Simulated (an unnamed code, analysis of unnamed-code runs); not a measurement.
**V_O (site 2) in Li3VO4 (Pmn2_1): configuration coordinates and capture (+1/0)**

Aim: the energy curves of two charge states of V_O (site 2) in Li3VO4 (Pmn2_1) along the line between their structures, and what follows for transitions and capture. Model: a cell of 64 host atoms with 1 O taken out, both states relaxed beforehand.

Calculated with the unnamed code; plane-wave PAW DFT, r2SCAN; two charge states of a defect supercell on the line between their minima, with what follows for optical transitions and capture.

### Step 1. The starting structure

The cell holds 63 atoms: 24 Li, 8 V and 31 O. Cell: a = 9.645 Å, b = 9.645 Å, c = 9.645 Å, α = 98.7°, β = 111.7°, γ = 118.6°. It derives from Li3VO4 (space group Pmn2_1). Nearest the centre at fractional (0.370, 0.555, 0.316): V30 at 1.92 Å, Li10 at 2.06 Å, Li5 at 2.08 Å, Li20 at 2.17 Å, O62 at 2.79 Å, O50 at 2.83 Å, O45 at 2.84 Å, Li17 at 2.97 Å.

The host's dielectric constants go in as inputs: (3.25, 3.13, 3.33) for the electrons alone, (6.65, 6.29, 7.70) with the ions, from a response run on this crystal (DFPT, PBEsol) at that run's own cell.

The cell's shortest repeat is 9.6 Å.

Found beforehand by place-levels on the two relaxed states: the level (+1/0) lies 3.07 eV above the valence top of a gap of 4.45 eV (r2SCAN).

### Step 2. Charge 0 at its own minimum

This point is the zero of the line: the relaxed structure of the state that holds the electron.

cc1.q0.l0/input.yaml

```yaml
crystal:
  lattice:
    - [-6.2844869, 5.41217484, 4.92432157]
    - [6.2844869, -5.41217484, 4.92432157]
    - [6.2844869, 5.41217484, -4.92432157]
  atoms:
    - { symbol: Li, position: [0.33816998571, 0.12596533448, 0.45809716076] }
    - { symbol: Li, position: [0.33982243404, 0.62702690377, 0.95768892126] }
    - { symbol: Li, position: [0.83987357246, 0.12695126758, 0.95886334804] }
    - { symbol: Li, position: [0.8386836529, 0.62778697201, 0.45760562964] }
    - { symbol: Li, position: [0.41703036453, 0.3660165567, 0.28569678564] }
    - { symbol: Li, position: [0.4210557474, 0.8809768509, 0.79328678286] }
    - { symbol: Li, position: [0.92347074261, 0.38069284246, 0.79426269703] }
    - { symbol: Li, position: [0.92248091712, 0.8795997812, 0.29193988653] }
    - { symbol: Li, position: [0.42104940703, 0.12638854372, 0.03872193621] }
    - { symbol: Li, position: [0.41701377205, 0.62994855403, 0.54963842413] }
    - { symbol: Li, position: [0.92248465148, 0.12916167645, 0.54152109721] }
    - { symbol: Li, position: [0.92354136756, 0.62781012677, 0.04144442392] }
    - { symbol: Li, position: [0.3382165498, 0.37873144204, 0.71084237214] }
    - { symbol: Li, position: [0.33980022815, 0.88075432807, 0.21142727133] }
    - { symbol: Li, position: [0.83986849756, 0.37965042856, 0.21156514986] }
    - { symbol: Li, position: [0.83865895299, 0.87970451786, 0.70954974663] }
    - { symbol: Li, position: [0.08890426854, 0.25324914024, 0.33428594041] }
    - { symbol: Li, position: [0.08862995821, 0.75362277474, 0.83363656357] }
    - { symbol: Li, position: [0.59095899838, 0.25496915366, 0.83462820219] }
    - { symbol: Li, position: [0.60609260744, 0.77364090625, 0.33111667329] }
    - { symbol: Li, position: [0.17171210705, 0.2536778465, 0.91712024552] }
    - { symbol: Li, position: [0.17173368029, 0.75323514188, 0.41669033021] }
    - { symbol: Li, position: [0.67200980111, 0.25463530704, 0.41659802059] }
    - { symbol: Li, position: [0.67203330193, 0.75405270184, 0.9160028453] }
    - { symbol: V, position: [0.08458340806, -0.00265182139, 0.08406061128] }
    - { symbol: V, position: [0.08457799549, 0.49914446464, 0.58587535438] }
    - { symbol: V, position: [0.5856433159, -0.0008423389, 0.58470610129] }
    - { symbol: V, position: [0.58564454723, 0.49956776719, 0.08512028625] }
    - { symbol: V, position: [0.16569425217, -0.00094932496, 0.66529389903] }
    - { symbol: V, position: [0.14145958152, 0.49324606374, 0.14682243667] }
    - { symbol: V, position: [0.66682314326, 0.00146886988, 0.16398578753] }
    - { symbol: V, position: [0.66342579067, 0.49886310069, 0.66317748839] }
    - { symbol: O, position: [0.21505368163, 0.1646200842, 0.2721782239] }
    - { symbol: O, position: [0.21538112315, 0.66729467541, 0.77245571326] }
    - { symbol: O, position: [0.71623219856, 0.16570058468, 0.77218371994] }
    - { symbol: O, position: [0.71478564463, 0.66741240735, 0.27297534298] }
    - { symbol: O, position: [0.41410461101, 0.32438544456, 0.08557055792] }
    - { symbol: O, position: [0.41411679854, 0.82717716774, 0.58836221849] }
    - { symbol: O, position: [0.91210529021, 0.32560386124, 0.58656362744] }
    - { symbol: O, position: [0.91212084101, 0.82416879932, 0.08512189546] }
    - { symbol: O, position: [0.21506750263, 0.44151562418, 0.54909335377] }
    - { symbol: O, position: [0.21537546494, 0.9415483001, 0.04672218309] }
    - { symbol: O, position: [0.71624372867, 0.44268489305, 0.0491684348] }
    - { symbol: O, position: [0.7147847922, 0.94043532194, 0.54601020247] }
    - { symbol: O, position: [0.15192839532, 0.44150505685, 0.9743606908] }
    - { symbol: O, position: [0.14544763214, 0.94154147923, 0.47800989585] }
    - { symbol: O, position: [0.64203042142, 0.44146534106, 0.47479911073] }
    - { symbol: O, position: [0.64609780387, 0.94202580263, 0.97664156151] }
    - { symbol: O, position: [0.14547315601, 0.1661059715, 0.70254348623] }
    - { symbol: O, position: [0.1519663553, 0.67618877293, 0.20908690263] }
    - { symbol: O, position: [0.64610044564, 0.16809413176, 0.20269175208] }
    - { symbol: O, position: [0.64201267414, 0.66582649311, 0.69920485473] }
    - { symbol: O, position: [0.37087443564, 0.05390812665, 0.81560455532] }
    - { symbol: O, position: [0.86834623766, 0.05082418786, 0.31615712803] }
    - { symbol: O, position: [0.86820821155, 0.55356093505, 0.81324547879] }
    - { symbol: O, position: [0.49075413167, 0.05550240466, 0.43588894351] }
    - { symbol: O, position: [0.49077007101, 0.55350151104, 0.933890584] }
    - { symbol: O, position: [0.98846810754, 0.05163992823, 0.93386173787] }
    - { symbol: O, position: [0.98847115717, 0.55323802446, 0.43548541159] }
    - { symbol: O, position: [0.49030504066, 0.32549517832, 0.66342047119] }
    - { symbol: O, position: [0.49070027172, 0.82831054696, 0.16102009786] }
    - { symbol: O, position: [0.99017267296, 0.32128987362, 0.16751639749] }
    - { symbol: O, position: [0.9907070394, 0.82552623791, 0.663832948] }
  host:
    repeats: [1, 1, 1]
    atoms:
      - { symbol: Li, position: [0.33880378, 0.1286478, 0.4576723] }
      - { symbol: Li, position: [0.33880378, 0.6286478, 0.9576723] }
      # ... 62 more atoms of the perfect host
basis:
  ecutwfc: 500
  xc_grid: 2
hamiltonian:
  xc: r2scan
kpoints:
  mp_grid: { grid: [1, 1, 1] }
scf:
  occupations: { method: fermi_dirac, width: 0.01 }
  max_iter: 80
output:
  forces: true
  charged_corrections:
    epsilon: [3.25, 3.13, 3.33]
    static_epsilon: [6.65, 6.29, 7.7]
    defect_position: [0.370267, 0.554611, 0.315656]
  eigenvalues: true
checkpoint:
  read: "../q0.relax_smeared.run"
  write: "../cc1.q0.l0.run"
  compress: false
  write_wavefunctions: false
  write_every: 100000
```

Launch:

```bash
dft run input.yaml --threads 4 --pin off --max-ram 7536MiB --backend cpu --events-out ev --progress --plain --runs-dir out
```

Numbers of over 12 decimals in the logs are rounded to 6 here.

The log of the run:

```text
[... repeated set-up lines and file paths are left out, and long positions are rounded to six places ...]
Engine: dft, x86_64-unknown-linux-gnu
Pseudopotentials: kind: paw
Pseudopotential: Li, paw, valence charge 3, recommended cutoff 500 eV (meta_gga), Li.paw
Pseudopotential: V, paw, valence charge 13, recommended cutoff 500 eV (meta_gga), V.paw
Pseudopotential: O, paw, valence charge 6, recommended cutoff 500 eV (meta_gga), O.paw
Functional definition: r2SCAN
  parameter k0 = 0.174
  parameter k1 = 0.065
  parameter a1 = 4.9479
  exchange = r2scan_x(k0 = k0, k1 = k1, a1 = a1)
  correlation = r2scan_c
Crystal: 63 atoms, lattice volume = 669.959 Å³
Basis set: ecut = 500 eV, 16981 PW (Γ), exchange–correlation on 144×144×144 points (8 copies of the dense FFT grid, shifted against one another)
Bands: 244, of which v1, the nominal top of the filled ones, is band 181 counted from 1 (180 counted from 0)
Symmetry: 1 space group operations
Space group: P1 (ITA 1), of the structure as read, at distance tolerance 8.8e-5 Å
k-points: 1
Non-local potential: Li, projectors of the file, l = 0: 3, l = 1: 2, l = 2: 1
Non-local potential: V, projectors of the file, l = 0: 3, l = 1: 2, l = 2: 3, l = 3: 1
Non-local potential: O, projectors of the file, l = 0: 2, l = 1: 2, l = 2: 1
PAW form: soft (Blöchl's): semilocal exchange-correlation on the pseudo side does not see the compensation charge
PAW frozen core: V, regenerated for the run's functional (the file was generated under x = pbe(κ = 0.804, μ = 0.219515), c = pbe(β = 0.066725))
PAW frozen core: O, regenerated for the run's functional (the file was generated under x = pbe(κ = 0.804, μ = 0.219515), c = pbe(β = 0.066725))
PAW one-centre angular grid: Li, 302 points (default); XC on 327 of its mesh's 2665 points in the sphere
PAW one-centre angular grid: V, 590 points (default); XC on 160 Gauss nodes
PAW one-centre angular grid: O, 302 points (default); XC on 160 Gauss nodes
Initial density: read from a saved state, or passed on in memory by an earlier SCF of this step, an earlier step, the calling program or the single point that the run made first
Initial wavefunctions: those read from a saved state, or passed on in memory by an earlier step or the calling program
Functional: x = r2scan, c = r2scan; τ floored in thin density (d = 2e-4 eV/Å³)
SCF iter   1: F=—  HF=-45962.877042 eV  |F-HF|=—  |Δ(HF+E_count)|=         —  Δρ=2.13e-6  dr2=3.67e-8  dr2_τ=2.88e-9  ethr=3.20e-11  ⟨swp⟩=4.0  Hψ=609  notcnv=0
preconditioner: auto → Resta (q_TF=auto, 2.462 Å⁻¹)  ε∞=4.3  [insulator: Δε(μ)=1.376 eV  Ē_g=12.515 eV  σ=0.010 eV  W_gap=1.00  n_scr=170 (ndim 8)  ℏωp=22.7 eV  f_vac=0.045  D(μ)=0.00/eV (n_scr^D=0)  ε∞_Penn≈4.3]
SCF iter   2: F=-45962.877042 eV  HF=-45962.877042 eV  |F-HF|=3.39e-8  |Δ(HF+E_count)|=   1.11e-9  Δρ=2.19e-6  dr2=3.78e-8  dr2_τ=3.03e-9  ethr=1.01e-11  ⟨swp⟩=3.0  Hψ=578  notcnv=0
SCF 1 converged in 2 iterations: F = -45962.877042 eV  dr2 = 3.78e-8
  greatest PAW one-centre occupation: 1.000 electrons in one spin orbital (limit 2), on the V atom at site 28 (counted from 0), in its partial waves of l = 0
SCF converged after 2 iterations
Free energy (F): -45962.877042 eV
Harris-Foulkes:  -45962.877042 eV  (|F-HF|=3.39e-8)
Internal energy: -45962.877042 eV  (E = F + TS)
E sigma→0 (E₀):  -45962.877042 eV
Fermi energy:    6.418465 eV
--- Per-component energies (eV) ---
  E_band       = -5319.515793
  E_kinetic    = 8715.498561
  E_local      = -29178.932986  (includes V_loc(G=0)·N_el)
  E_nonlocal   = 265.363121
  E_hartree    = 11405.722931
  E_xc         = -3559.797540
  E_vxc        = -5152.204284  (∫ρ·V_xc dr)
  E_paw        = -14430.059402  (= ΣΔE_a)
  E_vpaw       = -3124.822602  (= ΣTr[D̂ρ^β])
  E_aug_tail   = 0.031816  (compensation charges beyond the density's cutoff)
  E_vtau       = 344.104867  (kinetic-family band-sum trace: ∫τ·v_τ [+ j·A + Jᵃ·Aᵃ] dr)
  E_ewald      = -19177.587128
  E_core_change = -3.116416  (= ΣΔE_core)
  E_smearing   = -0.000000  (= −TS)
  E_closure    = 0.000000  (closes the sum)
  Σ components = -45962.877042   (vs F -45962.877042, Δ=0.00e0)
--- Forces (eV/Å), atoms counted from 1 ---
  atom   1  Li     0.00085249     0.00024981    -0.00137934
  atom   2  Li    -0.00010428    -0.00037019    -0.00152827
  [... 2 atoms left out ...]
  atom   5  Li     0.00187665     0.00112876     0.00022686
  [... 4 atoms left out ...]
  atom  10  Li    -0.00121107     0.00142013     0.00052845
  [... 6 atoms left out ...]
  atom  17  Li     0.00031385    -0.00090482    -0.00357442
  [... 2 atoms left out ...]
  atom  20  Li    -0.00106050    -0.00200166     0.00061212
  [... 9 atoms left out ...]
  atom  30  V      0.00054985    -0.00328641     0.00094428
  [... 7 atoms left out ...]
  atom  38  O     -0.00190543     0.00040118    -0.00015523
  [... 5 atoms left out ...]
  atom  44  O     -0.00201147    -0.00066963    -0.00158777
  atom  45  O     -0.00079630     0.00230228     0.00133132
  [... 4 atoms left out ...]
  atom  50  O      0.00112748     0.00203597     0.00184896
  [... 11 atoms left out ...]
  atom  62  O     -0.00021099     0.00408922    -0.00260271
  [... 1 atom left out ...]
  max |Σ_I F_I| component: 3.80e-4 eV/Å
--- Band table (eV) ---
  k-point 0: bands = ["-62.9941", "-62.9840", "-62.9836", "-62.9673", [... 236 left out ...] "13.8372", "14.1171", "14.2204", "14.2868"]
```

Elapsed: 3.5 s, on 4 threads of Intel Xeon Platinum 8488C (Sapphire Rapids), shared host; peak memory 1.2 GiB.

### Step 3. Points between and beyond the minima

The two minima differ in many coordinates; the straight line between them reduces these to one, along which both energy curves can be drawn. Points beyond both ends test how harmonic the wells are.

Structures on the straight line R(λ) = R₀ + λ (R₁ − R₀), with the centre of mass held: λ = 0 is the minimum of charge 0, λ = 1 that of charge +1. Each run starts from a saved state.

One of them, charge +1, moment 1, at λ = -0.5:

cc1.qp1_M1.lm0.5/input.yaml differs from cc1.q0.l0/input.yaml in the positions (at λ = -0.5) and in:

```yaml
total_charge: 1
magnetization:
  spin_polarized: true
  initial_magnetization: 1
  spin_locking: { lock_magnetization: hard }
output:
  forces: true
  charged_corrections:
    epsilon: [3.25, 3.13, 3.33]
    static_epsilon: [6.65, 6.29, 7.7]
    defect_position: [0.370267, 0.554611, 0.315656]
checkpoint:
  read: "../qp1_M1.relax_smeared.run"
  write: "../cc1.qp1_M1.lm0.5.run"
  compress: false
  write_wavefunctions: false
  write_every: 100000
```

The log of the run:

```text
[...]
Warning: This run holds its total moment fixed (magnetization.spin_locking.lock_magnetization: hard) and mixes its density by anderson or broyden (scf.mixing.algorithm, typed or taken by auto). [...]
Warning: checkpoint.read: the run can stay near the saved state's solution: 63 site(s) moved relative to the saved geometry (max |Δs| = 6.729e-2 fractional); [...]
[...]
E_corr1          = +0.733706  (monopole, q²α_M/2ε̄L, of the cell on which ε is isotropic)
  F Makov-Payne    = n/a  (the rows are of the electrons' constant alone; dft place-levels tells what screens the charge)
  no potential alignment in this run, which stands beside a crystal: run the host's input off dft write-host-input, and read the two finished runs by dft place-levels (neither reads a slab, a wire or a sheet, whose cell leaves a vacuum)
--- Band table (eV) ---
[...]
[key lines of the parts left out:]
SCF converged after 13 iterations
Magnetization: 1.0000 μB (181.0000 up, 180.0000 down)
Free energy (F): -45967.798611 eV
Fermi energy:    3.910348 (↑ 4.116931, ↓ 3.906850) eV
```

The job ended after 20 s (4 threads; peak memory 1.9 GiB).

One of them, charge 0, at λ = -0.5:

The input cc1.q0.lm0.5/input.yaml has the atoms of cc1.qp1_M1.lm0.5/input.yaml; these sections differ:

```yaml
checkpoint:
  read: "../q0.relax_smeared.run"
  write: "../cc1.q0.lm0.5.run"
  compress: false
  write_wavefunctions: false
  write_every: 100000
```

Left out against it: total_charge and magnetization.

The log of the run:

```text
[...]
Crystal: 63 atoms, lattice volume = 669.959 Å³
Basis set: ecut = 500 eV, 16981 PW (Γ), exchange–correlation on 144×144×144 points (8 copies of the dense FFT grid, shifted against one another)
Bands: 244, of which v1, the nominal top of the filled ones, is band 181 counted from 1 (180 counted from 0)
Symmetry: 1 space group operations
[...]
k-points: 1
[...]
[... 5 atoms left out ...]
  atom  36  O      0.04441925    -0.11752302    -0.14622279
  [... 7 atoms left out ...]
  atom  44  O     -0.04374180    -0.11770352    -0.14611512
  atom  45  O      0.60812455     0.15726815    -0.30151001
  [... 4 atoms left out ...]
  atom  50  O     -0.60831571     0.15684057    -0.30106141
  [... 11 atoms left out ...]
  atom  62  O     -0.00049651    -0.14730783     0.64187370
  [... 1 atom left out ...]
  max |Σ_I F_I| component: 2.38e-3 eV/Å
--- Band table (eV) ---
[...]
[key lines of the parts left out:]
SCF converged after 11 iterations
Free energy (F): -45962.744631 eV
Fermi energy:    6.193036 eV
```

Run time: 8.2 s. Hardware: 4 threads; peak memory 1.2 GiB.

All points, each state counted from its own lowest energy (eV):

```tsv
λ	Q (amu½ Å)	charge +1, moment 1	charge 0
-0.5	-0.869	1.1209	0.1324
-0.25	-0.435	0.7586	0.0317
0	0.000	0.4743	0.0000
0.25	0.435	0.2616	0.0290
0.5	0.869	0.1146	0.1109
0.75	1.304	0.0284	0.2385
1	1.739	0.0000	0.4069
1.25	2.173	0.0293	0.6140
1.5	2.608	0.1205	0.8631
```

The 18 points took 3.9 min together, 10 s each at the median.

On a common scale the upper curve is charge +1 with an electron at the conduction bottom, so its minimum is set 1.39 eV (gap less level) over that of charge 0.

### Step 4. Configuration-coordinate diagram

Each curve is fitted by a parabola E = ½ Ω² Q² through its own minimum; ħΩ is the phonon energy of the one effective mode and S = relaxation energy / ħΩ its Huang–Rhys factor.

ΔQ = 1.739 amu½ Å, ΔR = 0.592 Å, so the mode's mass is 8.6 amu. Point groups read at 0.1 Å tolerance: m (lower state), m (upper state).

```tsv
state	ħΩ (meV)	relaxation energy (eV)	S	largest miss of the parabola (meV)
charge +1, moment 1	36.8	0.474	12.88	17.3
charge 0	32.9	0.407	12.36	34.5
```

The fit is rough: for the lower state it misses by up to 34 meV, the two points next to the minimum give ħΩ = 37 meV, and relaxation energy and ΔQ alone give 34 meV.

Move from the lower to the upper state's minimum by atom:

```tsv
atom	x (Å)	y (Å)	z (Å)	size
Li20	0.000	0.083	0.377	0.386
Li5	-0.166	0.177	-0.046	0.247
Li10	0.166	0.177	-0.046	0.247
O54	0.000	-0.003	-0.100	0.100
Li17	0.000	0.024	-0.086	0.089
Li12	0.026	-0.057	-0.013	0.064
Li7	-0.026	-0.057	-0.013	0.064
O52	0.010	0.055	0.014	0.058
O47	-0.010	0.055	0.014	0.058
O50	-0.027	-0.037	-0.027	0.053
O45	0.027	-0.037	-0.027	0.053
V31	0.000	-0.027	-0.042	0.050
```

(Part 1 of 3 ends here.)

[Logs are printed without paths, hosts, clocks, repeated set-up lines and the standing remarks that a program may print on its own settings, such as how far it seeks lower states.]

[Hosts, paths, dates, database ids (printed as entryN), source tags and the programs' standing remarks are cut or masked in the printed files.]

[For some hosts the program warned that the k-mesh of the response run may be too coarse for force constants and the static dielectric constant; such warnings are not shown here.]
